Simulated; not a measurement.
# NdPd3: spectral function in the small cell's zone, part 3 of 3

Wanted: the spectral function A(k,E) of NdPd3 along the parent's path. Spin–orbit coupling is left out of the bands unless a step names it.

DFT, LDA+U, plane-wave PAW, default files, scalar-relativistic (the session's first sound run).

So far. Step 2 (Unfolding onto the small cell): At this lattice the functional leaves a pressure of -4.5 GPa, which narrows the bands against the functional's own equilibrium. At the Fermi level the DOS is 1.17 states/eV a cell, and on the broadened curves Nd 5d holds 41 % of the total there.

In doubt: a part-filled 4f shell, where there is one, can sit in one of many states, so energies may not be the lowest and differences between runs may mislead.

## 3. With PBEsol

This step: DFT, PBEsol+U, plane-wave PAW, default files, scalar-relativistic.

The run is repeated with PBEsol on the same cell, to see how much the levels hang on the functional.

File input.yaml:

```yaml
crystal:
  lattice:
    - [4.125, 0.0, 0.0]
    - [0.0, 4.125, 0.0]
    - [0.0, 0.0, 4.125]
  atoms:
    - { symbol: Nd, position: [0.0, 0.0, 0.0], spin: 3.0 }
    - { symbol: Pd, position: [0.5, 0.5, 0.0] }
    - { symbol: Pd, position: [0.5, 0.0, 0.5] }
    - { symbol: Pd, position: [0.0, 0.5, 0.5] }
magnetization:
  spin_polarized: true
kpoints:
  mp_grid: { grid: [8, 8, 8] }
scf:
  occupations: { method: fermi_dirac, width: 0.05 }
  n_extra_bands: 10
hamiltonian:
  xc: pbesol
  pseudopotentials: { kind: paw }
  hubbard: [{ species: Nd, l: f, u_eff: 6 }]
output:
  forces: true
  stress: true
  eigenstates:
    kpoints:
      - [0.0, 0.0, 0.0]
      - [0.0, 0.08333333, 0.0]
      - [0.0, 0.16666667, 0.0]
      - [0.0, 0.25, 0.0]
      - [0.0, 0.33333333, 0.0]
      - [0.0, 0.41666667, 0.0]
      # [... 44 more points ...]
      - [0.16666667, 0.0, 0.0]
      - [0.08333333, 0.0, 0.0]
    e_range: [-9.0, 4.0]
    unfold: { supercell_matrix: [[-1, 1, 1], [1, -1, 1], [1, 1, -1]] }
```

Started as:

```sh
> dft run input.yaml --threads 4 --pin off --max-ram 10240MiB --backend cpu --events-out ev --progress --plain --runs-dir out
```

Numbers of over 12 decimals in the logs are rounded to 6 here.

Output:

```text
[...]
Crystal: 4 atoms, lattice volume = 70.189 Å³
Basis set: ecut = 420 eV, 1357 PW (Γ), exchange–correlation on 60×60×60 points (8 copies of the dense FFT grid, shifted against one another)
Bands: 48, of which v1, the nominal top of the filled ones, is band 34 counted from 1 (33 counted from 0)
Symmetry: 48 space group operations
[...]
k-points: 35 of 512
[...]
SCF iter   1: F=—  HF=-27983.744795 eV  |F-HF|=—  |Δ(HF+E_count)|=         —  Δρ=2.09e-1 (↑2.09e-1 ↓2.09e-1)  dr2=2.21e2  dr2_m=7.10e-1  M=3.170 μB ∫|m|=3.286 μB  β_m=0.30  ethr=3.10e-3  ⟨swp⟩=5.7  Hψ=11587  notcnv=0  defer=46
[...]
SCF iter   9: F=—  HF=-27957.586031 eV  |F-HF|=—  |Δ(HF+E_count)|=   1.20e-4  Δρ=7.29e-5 (↑7.29e-5 ↓7.01e-5)  dr2=2.04e-5  dr2_m=4.12e-7  M=3.022 μB ∫|m|=3.162 μB  β_m=0.98  ethr=2.54e-7  ⟨swp⟩=2.0  Hψ=4342  notcnv=0
Bands: 44, of which v1, the nominal top of the filled ones, is band 34 counted from 1 (33 counted from 0)
Symmetry: 24 space group operations
k-points: 45 of 512
[...]
SCF iter   1: F=—  HF=-27957.587411 eV  |F-HF|=—  |Δ(HF+E_count)|=         —  Δρ=2.23e-2 (↑2.23e-2 ↓1.55e-4)  dr2=4.01e-2  dr2_m=8.04e-2  M=3.025 μB ∫|m|=3.154 μB  ethr=1.47e-6  ⟨swp⟩=7.8  Hψ=20678  notcnv=0  defer=20
[...]
SCF iter   7: F=-27957.590450 eV  HF=-27957.590450 eV  |F-HF|=2.65e-9  |Δ(HF+E_count)|=   4.96e-8  Δρ=2.35e-6 (↑2.35e-6 ↓2.22e-6)  dr2=1.96e-8  dr2_m=9.40e-10  M=3.025 μB ∫|m|=3.143 μB  ethr=1.47e-10  ⟨swp⟩=6.1  Hψ=15770  notcnv=0
SCF 1 converged in 7 iterations: F = -27957.590450 eV  dr2 = 1.96e-8
[...]
NSCF: frozen V_eff on 52 k-points
SCF converged after 16 iterations (9 of them in the search for the orbital order of the open f shells)
Magnetization: 3.0245 μB (35.5123 up, 32.4877 down)
Absolute magnetization: 3.1429 μB (∫|ρ↑−ρ↓|, with the PAW one-centre terms)
[...]
Per-site moments (μB) at R_I (Å): [(2.972929, 1.203186), (-0.014663, 1.203186), (-0.014663, 1.203186), (-0.014663, 1.203186)]
Free energy (F): -27957.590450 eV
[...]
Internal energy: -27957.578992 eV  (E = F + TS)
E sigma→0 (E₀):  -27957.584721 eV
Entropy (-TS):   -0.011457 eV (-2.864 meV/atom)
Fermi energy:    18.115870 eV
[...]
--- Stress (GPa, compression-positive) ---
       -0.193592       0.000000       0.000000
        0.000000      -0.193592       0.000000
        0.000000       0.000000      -0.193592
  P = ⅓ Tr σ = -0.1936 GPa (-1.936 kbar)
--- Band table (eV; the first three rows and the last of 90) ---
  k-point 0 ↑: bands = [... 30 lower, 17.1574, 17.6328, 18.0901, 18.0901, 18.0901, 20.4588, 20.4588, 20.4588, ... 6 higher]
  k-point 1 ↑: bands = [... 30 lower, 17.1788, 17.5412, 17.8106, 17.8195, 18.0904, 20.3432, 20.4617, 20.4819, ... 6 higher]
  k-point 2 ↑: bands = [... 30 lower, 17.1569, 17.1851, 17.2014, 17.3089, 18.0911, 19.1140, 20.4536, 20.5198, ... 6 higher]
  k-point 44 ↓: bands = [... 30 lower, 17.7564, 19.0189, 20.7984, 20.7984, 20.7984, 21.1455, 21.1455, 21.1455, ... 6 higher]
Occupation matrices written to <dir>
```

Wall time 25 s (4 threads of Arm Neoverse V1, shared host); peak memory 0.62 GiB; 92 s of CPU time.

Numbers from this step:

```yaml
free_energy: -27957.5904 eV
energy_at_zero_smearing: -27957.5847 eV
smearing_term_ts: 0.01146 eV
fermi_energy: 18.12 eV
absolute_magnetization: 3.143 μB
site_moments: 2.973, -0.01466, -0.01466, -0.01466 μB
pressure: -0.1936 GPa
```

A(k,E), total, spin up over k along the path and E. Zero: Fermi level.

Ten even steps from '_' (0.01 eV⁻¹) to '@' (2.97 eV⁻¹), each cell a mean:
```
....______::::..::....____..__....______________________::::
__..::::--::....::::::----::::..__....::::------::....::....
======++++==========++****++==========++++**********++++====
______..__..______________________________..________..______
__________..____________________________..__________________
____________________________________________________________
________..__----____________________________..____..::::::==
......::::--::----::..__..____......______----::::..__..--::
++++====--::....==--::::::::==++++++++====..__::....::--::..
..--**++--______..--====++##++::....--++++::::::==--::::____
@@##::..______......++**==--==%%@@@@%%**++++++==------..____
..::--::________..::==++**==::..........::--------++++..____
____::==::______--==------==..______......____..========..__
::::--++##**==**++--......::::::::::::::--------::..::--**++
::::==--==****++==------::--==::::::--++++++==----------++**
__::..____..::..____________..::____::__________________..::
--::__________________________::----..______________________
..______________________________..__________________________
____________________________________________________________
____________________________________________________________
____________________________________________________________
____________________________________________________________
```
Columns: k along the path (Å⁻¹) from 0 to 6.84 (not evenly spaced); rows upwards: E (eV) from -8.7 to 3.7.

Peaks of A(k,E) at the labelled points: for each region the eleven nearest the zero at most, each over 6 % of that point's highest, and the highest may be left out; weight and spread sum the levels within three half widths or 0.3 eV, so near peaks share levels. Peaks of the spectral function, the first 40 of 54 rows:

| point | weight on | E (eV) | A (1/eV) | weight near the peak | rms spread of levels (eV) |
| --- | --- | --- | --- | --- | --- |
| Γ | total | -5.84 | 3.476 | 1.769 | 0.046 |
| Γ | total | -4.78 | 0.657 | 0.193 | 0.031 |
| Γ | total | -4.24 | 2.162 | 0.972 | 0.021 |
| Γ | total | -2.24 | 10.21 | 4.775 | 0.007 |
| Γ | total | -0.96 | 6.031 | 2.769 | 0.001 |
| Γ | total | 2.36 | 2.203 | 1.021 | 0.016 |
| Γ | total | 3.6 | 2.291 | 1.405 | 0.097 |
| X | total | -4.78 | 3.061 | 1.269 | 0.031 |
| X | total | -4.22 | 6.889 | 3.343 | 0.04 |
| X | total | -2.24 | 0.961 | 0.408 | 0.007 |
| X | total | -0.94 | 1.151 | 0.744 | 0.229 |
| X | total | -0.48 | 1.945 | 1.667 | 0.22 |
| X | total | -0.04 | 4.42 | 2.333 | 0.157 |
| X | total | 2.36 | 2.17 | 0.993 | 0.015 |
| X | total | 3.6 | 3.599 | 2.198 | 0.097 |
| U | total | -4.36 | 2.131 | 1.675 | 0.221 |
| U | total | -3.96 | 2.93 | 2.451 | 0.275 |
| U | total | -3.52 | 2.21 | 2.874 | 0.296 |
| U | total | -3.18 | 3.648 | 2.139 | 0.161 |
| U | total | -2.52 | 0.838 | 0.221 | 0.019 |
| U | total | -1.86 | 1.178 | 0.365 | 0.05 |
| U | total | -1.34 | 4.556 | 2.62 | 0.148 |
| U | total | -0.48 | 2.047 | 0.836 | 0.011 |
| U | total | 0.58 | 0.54 | 0.225 | 0.056 |
| U | total | 2.44 | 2.473 | 1.526 | 0.175 |
| U | total | 3.42 | 1.654 | 1.482 | 0.225 |
| K | total | -4.36 | 2.131 | 1.675 | 0.221 |
| K | total | -3.96 | 2.93 | 2.451 | 0.275 |
| K | total | -3.52 | 2.21 | 2.874 | 0.296 |
| K | total | -3.18 | 3.648 | 2.139 | 0.161 |
| K | total | -2.52 | 0.838 | 0.221 | 0.019 |
| K | total | -1.86 | 1.178 | 0.365 | 0.05 |
| K | total | -1.34 | 4.556 | 2.62 | 0.148 |
| K | total | -0.48 | 2.047 | 0.836 | 0.011 |
| K | total | 0.58 | 0.54 | 0.225 | 0.056 |
| K | total | 2.44 | 2.473 | 1.526 | 0.175 |
| K | total | 3.42 | 1.654 | 1.482 | 0.225 |
| L | total | -4.56 | 3.439 | 2.25 | 0.175 |
| L | total | -4.2 | 2.3 | 2.75 | 0.274 |
| L | total | -3.88 | 1.549 | 1.25 | 0.165 |

The cell carries a net spin moment of 3.02 μB and an absolute one of 3.14 μB.

## 4. Results

```yaml
least_gap_of_the_main_run_on_its_meshes_and_path: under 0.05 eV or none
weight_of_the_stored_levels_near_the_edges_6_ev_each_way_at_most_held_by_levels_of_under_half_a_state: 53 %, in 23.2 levels a point
strongest_listed_peak_within_13_ev_of_the_zero_at_1486p7_ev: 2.0 eV binding, mostly Pd 4d
strongest_listed_peak_within_13_ev_of_the_zero_at_21p2_ev: 2.0 eV binding, mostly Pd 4d
nd_4f_centre_of_the_filled_part: -4.10 eV (3.2 states an atom)
```

In words: In NdPd3, 18 % of the unfolded weight of the stored levels near the edges (6 eV each way at most) lies in levels of weight 0.8 or more, which follow one band of the small cell, and 53 % in levels under 0.5 (counting the strongest levels, 40 or so a point); close or degenerate levels can share a band's weight without a visible splitting, and the cell has no clear gap on its mesh. At 21.2 eV the valence spectrum has its highest listed peaks within 10.8 eV at 2.0 eV (Pd 4d) and 3.6 eV (Pd 4d). At 1486.7 eV the valence spectrum has its highest listed peaks within 13 eV at 2.0 eV (Pd 4d) and 3.6 eV (Pd 4d). The shell named is the one with most of the intensity, cross sections included, not always the one with most states there. The state is magnetic, reached from one typed start; no other magnetic start was tried. Band theory can't give the multiplets or the screened and unscreened peaks that open f shells show in photoemission, so the f part is a rough guide. Spin–orbit coupling is left out, which matters for the heavy atoms here. The small cell is a construct: the lattice that results if the sites told apart by the superstructure are taken as alike. No such crystal need exist. Point labels of the unfolded spectra are those of the small cell's ideal zone; band tables of other cells use their own zones, and a strained cell shifts the points a little. In an ordered cell, fractional weights come from the new period, which folds the small cell's bands onto each other and mixes them.

[Logs are printed without paths, hosts, clocks, repeated set-up lines and the standing remarks that a program may print on its own settings, such as how far it seeks lower states.]

[Hosts, paths, dates, database ids (printed as entryN), source tags and the programs' standing remarks are cut or masked in the printed files.]

[Maps of the electrostatic potential energy from the program leave out the sawtooth potential of an applied field or a dipole correction, so their vacuum need not be flat; work functions include it.]
